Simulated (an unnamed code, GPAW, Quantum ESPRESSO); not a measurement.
# Bands by layer and vacuum level of monolayer ZrSeS, part 4 of 9

Aim: the bands that angle-resolved photoemission would see on monolayer ZrSeS, and the vacuum level.

unnamed code, Quantum ESPRESSO 7.5 and GPAW 26.7.0; DFT, LDA, plane-wave PAW, default files, scalar-relativistic (the session's first sound run).

So far, gap on the k-mesh (eV): step 2 (the crystal that the slab is cut from) 0.587.

### Step 5. With PBEsol

This step: DFT, PBEsol, plane-wave PAW, default files, scalar-relativistic (unnamed code).

The run is repeated with PBEsol on the same cell, to see how much the levels hang on the functional.

input.yaml

```yaml
crystal:
  lattice:
    - [3.750023834, 0.0, 0.0]
    - [-1.875011917, 3.247615905, 0.0]
    - [0.0, 0.0, 17.9972878938]
  atoms:
    - { symbol: S, position: [0.3333333333, 0.6666666667, 0.5804240447] }
    - { symbol: Zr, position: [0.0, 0.0, 0.5066803779] }
    - { symbol: Se, position: [0.6666666667, 0.3333333333, 0.4193961224] }
kpoints:
  mp_grid: { grid: [12, 12, 1] }
scf:
  occupations: { method: fermi_dirac, width: 0.02 }
  n_extra_bands: 8
hamiltonian:
  xc: pbesol
  pseudopotentials: { kind: paw }
output:
  forces: true
  write_potential: true
  volumetric_format: []
  eigenstates:
    kpoints:
      - [0.33333333, 0.33333333, 0.0]
      - [0.31666667, 0.31666667, 0.0]
      - [0.3, 0.3, 0.0]
      - [0.28333333, 0.28333333, 0.0]
      - [0.26666667, 0.26666667, 0.0]
      - [0.25, 0.25, 0.0]
      # [... 40 more points ...]
      - [0.36666667, 0.26666667, 0.0]
      - [0.35, 0.3, 0.0]
    e_range: [-8.0, 6.0]
    unfold:
      supercell_matrix: [[1, 0, 0], [0, 1, 0], [0, 0, 1]]
      layers:
        axis: 3
        edges: [0.197141, 0.441217, 0.466572, 0.533248, 0.558866, 0.802679]
efield:
  axis: 3
  dipole_correction: true
```

Launch:

```bash
dft run input.yaml --threads 4 --pin off --max-ram 12288MiB --backend cpu --events-out ev --progress --plain --runs-dir out
```

Numbers of over 12 decimals in the logs are rounded to 6 here.

Log:

```text
[...]
Crystal: 3 atoms, lattice volume = 219.182 Å³
Basis set: ecut = 420 eV, 4309 PW (Γ), exchange–correlation on 54×54×250 points (8 copies of the dense FFT grid, shifted against one another)
Bands: 25, of which v1, the nominal top of the filled ones, is band 17 counted from 1 (16 counted from 0)
Symmetry: 6 space group operations
[...]
k-points: 19 of 144 (time reversal used)
[...]
SCF iter   1: F=—  HF=-10442.049599 eV  |F-HF|=—  |Δ(HF+E_count)|=         —  Δρ=2.83e-3  dr2=4.25e-2  ethr=1.77e-3  p=0.004 e·Å  D=3.29e-3 V/Å  ΔV_dip=-0.06 eV  dr2_dipole=2.75e-3  V_vac-E_F(+/−)=5.43/5.49 eV  ⟨swp⟩=7.7  Hψ=2521  notcnv=0
[...]
SCF iter   7: F=-10442.042219 eV  HF=-10442.042219 eV  |F-HF|=1.74e-7  |Δ(HF+E_count)|=   1.14e-6  Δρ=6.20e-6  dr2=6.77e-8  ethr=2.94e-10  p=0.007 e·Å  D=5.50e-3 V/Å  ΔV_dip=-0.10 eV  dr2_dipole=1.68e-9  V_vac-E_F(+/−)=5.47/5.56 eV  ⟨swp⟩=19.1  Hψ=4062  notcnv=0
SCF 1 converged in 7 iterations: F = -10442.042219 eV  dr2 = 6.77e-8
[...]
WARN: The input density's exchange-correlation potential varies sharply where the density is thin. Do not read a vacuum level from v_tot or v_xc, or from such a field of the output density. On a cell that repeats whose density bears no net charge and no dipole along the vacuum's axis use v_es (v_loc + v_h of the components); under efield.dipole_correction with no amplitude use v_es + v_field, which holds any external [...]
SCF converged after 7 iterations
Free energy (F): -10442.042219 eV
[...]
Internal energy: -10442.042219 eV  (E = F + TS)
E sigma→0 (E₀):  -10442.042219 eV
Fermi energy:    -0.950192 eV
Dipole field:    D = 0.005451 V/Å  (p = 0.006603 e·Å, saw-weighted, corrected)
Work function:   Φ+ = 5.4660 eV   Φ− = 5.5641 eV
[...]
--- Forces (eV/Å), atoms counted from 1 ---
  atom   1  S      0.00000000    -0.00000000     0.30074225
  atom   2  Zr     0.00000000    -0.00000000     0.05332349
  atom   3  Se    -0.00000000     0.00000000    -0.35404455
  max |Σ_I F_I| component: 2.12e-5 eV/Å
--- Band table (eV; the first three rows and the last of 19) ---
  k-point 0: bands = [... 13 lower, -4.4058, -2.3723, -1.3881, -1.3881, -0.1387, -0.1387, 0.8923, 3.5623, ... 4 higher]
  k-point 1: bands = [... 13 lower, -4.3643, -2.2406, -1.8999, -1.6344, -0.0372, 0.1473, 1.0259, 3.1741, ... 4 higher]
  k-point 2: bands = [... 13 lower, -4.2605, -2.9308, -2.0362, -1.9349, -0.0763, 0.6453, 1.2810, 2.7112, ... 4 higher]
  k-point 18: bands = [... 13 lower, -4.7755, -3.4454, -3.2816, -3.1952, 0.4827, 1.2027, 1.5418, 3.3207, ... 4 higher]
```

It took 5.6 s on 4 threads of Intel Xeon Platinum 8488C (Sapphire Rapids), shared host; peak memory 0.62 GiB.

This step gave:

```
free energy                                                         : -10442.0422 eV
Fermi energy                                                        : -0.9502 eV
gap on the k-mesh                                                   : 0.8897 eV
ionisation potential, upper face                                    : 5.903 eV
upper vacuum level less the lowest empty level (Kohn–Sham affinity) : 5.014 eV
ionisation potential, lower face                                    : 6.002 eV
```

A(k,E), total over k along the path and E. Zero: valence-band maximum.

Values in eV⁻¹, 12 rows by 16 columns, each cell a mean:
```
0.77 0.93 0.98 1.60 1.73 1.01 0.29 0.67 1.03 1.06 0.65 0.12 0.10 0.18 0.79 0.75
1.08 1.02 0.99 0.98 0.75 0.19 0.10 0.12 0.37 0.88 1.19 1.53 1.68 1.56 1.26 1.10
1.72 1.74 1.51 1.31 1.30 1.12 1.00 1.10 1.53 1.15 0.77 0.41 0.30 0.40 1.01 1.69
0.18 0.22 0.46 0.66 0.94 1.68 1.84 1.75 1.10 0.96 0.93 0.88 0.85 0.92 0.65 0.20
0.04 0.05 0.07 0.11 0.17 0.54 1.77 1.17 0.22 0.16 0.13 0.15 0.16 0.09 0.05 0.05
0.11 0.42 0.95 1.08 1.87 2.30 1.15 1.76 2.19 1.80 1.75 1.56 1.21 0.62 0.19 0.10
2.67 2.27 1.28 1.38 0.95 0.17 0.13 0.13 0.62 0.60 0.27 0.59 0.96 1.68 2.41 2.66
0.87 1.34 1.85 1.78 1.20 1.61 1.74 1.74 1.35 1.82 2.57 2.53 2.58 2.33 1.50 0.92
2.13 1.76 1.70 1.50 1.69 1.23 1.02 1.09 1.51 1.46 1.14 0.60 0.23 0.48 1.49 2.09
0.07 0.08 0.06 0.05 0.05 0.07 0.08 0.07 0.06 0.05 0.09 0.56 0.90 0.78 0.22 0.07
0.02 0.02 0.02 0.02 0.02 0.02 0.02 0.02 0.02 0.02 0.02 0.03 0.03 0.03 0.02 0.02
0.01 0.01 0.01 0.01 0.01 0.01 0.01 0.01 0.01 0.01 0.01 0.01 0.01 0.01 0.01 0.01
```
Columns: k along the path (Å⁻¹) from 0 to 2.64; rows upwards: E (eV) from -7.26 to 4.66.

Peaks of A(k,E) at the labelled points: for each region the eleven nearest the zero at most, each over 6 % of that point's highest, and the highest may be left out; weight and spread sum the levels within three half widths or 0.3 eV, so near peaks share levels. Peaks of the spectral function, the first 40 of 89 rows:

```csv
point,weight on,E (eV),A (1/eV),weight near the peak,rms spread of levels (eV)
K,total,-3.68,4.672,3,0.125
K,total,-3.42,7.428,3,0.125
K,total,-2.04,5.189,3,0.104
K,total,-1.86,6.756,3,0.104
K,total,1.88,4.033,1,0
K,total,2.6,4.23,1,0
K,total,2.94,4.182,1,0
K,total,4.72,4.166,1,0
K,top,-3.68,2.592,1.094,0.12
K,top,-3.44,2.134,1.094,0.12
K,top,-2.06,2.016,0.812,0.121
K,top,-1.82,1.465,0.812,0.121
K,top,1.88,0.635,0.158,0
K,top,2.6,0.46,0.106,0
K,top,2.94,0.576,0.139,0
K,top,4.72,0.328,0.066,0
K,middle,-3.68,0.768,0.519,0.128
K,middle,-3.4,1.342,0.519,0.128
K,middle,-2.04,1.259,0.64,0.088
K,middle,-1.9,1.662,0.64,0.088
K,middle,1.88,2.119,0.525,0
K,middle,2.6,2.394,0.569,0
K,middle,2.94,2.275,0.544,0
K,middle,4.72,1.993,0.483,0
K,bottom,-3.4,2.55,0.713,0.037
K,bottom,-1.86,2.941,1.039,0.075
K,bottom,1.88,0.243,0.058,0
K,bottom,2.6,0.518,0.122,0
K,bottom,2.94,0.558,0.134,0
K,bottom,4.72,0.937,0.234,0
Γ,total,-3.98,3.991,1,0
Γ,total,-3.02,7.978,2,0
Γ,total,-0.98,4.06,1,0
Γ,total,0,8.028,2,0
Γ,total,1.26,7.943,2,0
Γ,total,2.28,4.052,1,0
Γ,top,-3.98,1.217,0.305,0
Γ,top,-3.02,2.665,0.669,0
Γ,top,-0.98,0.969,0.238,0
Γ,top,0,2.166,0.541,0
```

From the valence-band maximum. Planar mean, electrostatic potential against z:

```csv
z (Å),"planar mean, electrostatic potential (eV)"
0,5.95
1,6.00
2,6.00
3,6.00
4,6.00
5,5.98
6,5.61
7,-0.296
8,-3.85
9,-12.3
10,-6.84
11,-0.470
12,5.62
13,5.89
14,5.90
15,5.90
16,5.90
17,5.90
```

Levels are drawn here with a half width of 0.08 eV, so heights of A(k,E) don't compare between steps with other widths.

Side by side:

```csv
quantity,this run,base run,difference
"ionisation potential, upper face (eV)",5.9033,6.0711,-0.168
upper vacuum level less the lowest empty level (Kohn–Sham affinity) (eV),5.0136,5.2176,-0.204
gap on the k-mesh (eV),0.88970,0.85351,0.0362
```

The two runs differ clearly in the gap on the k-mesh: 0.890 eV against 0.854 eV.

(Continued in part 5 of 9.)

[Logs are printed without paths, hosts, clocks, repeated set-up lines and the standing remarks that a program may print on its own settings, such as how far it seeks lower states.]

[Hosts, paths, dates, database ids (printed as entryN), source tags and the programs' standing remarks are cut or masked in the printed files.]

[Maps of the electrostatic potential energy from the unnamed code leave out the sawtooth potential of an applied field or a dipole correction, so their vacuum need not be flat; work functions include it.]
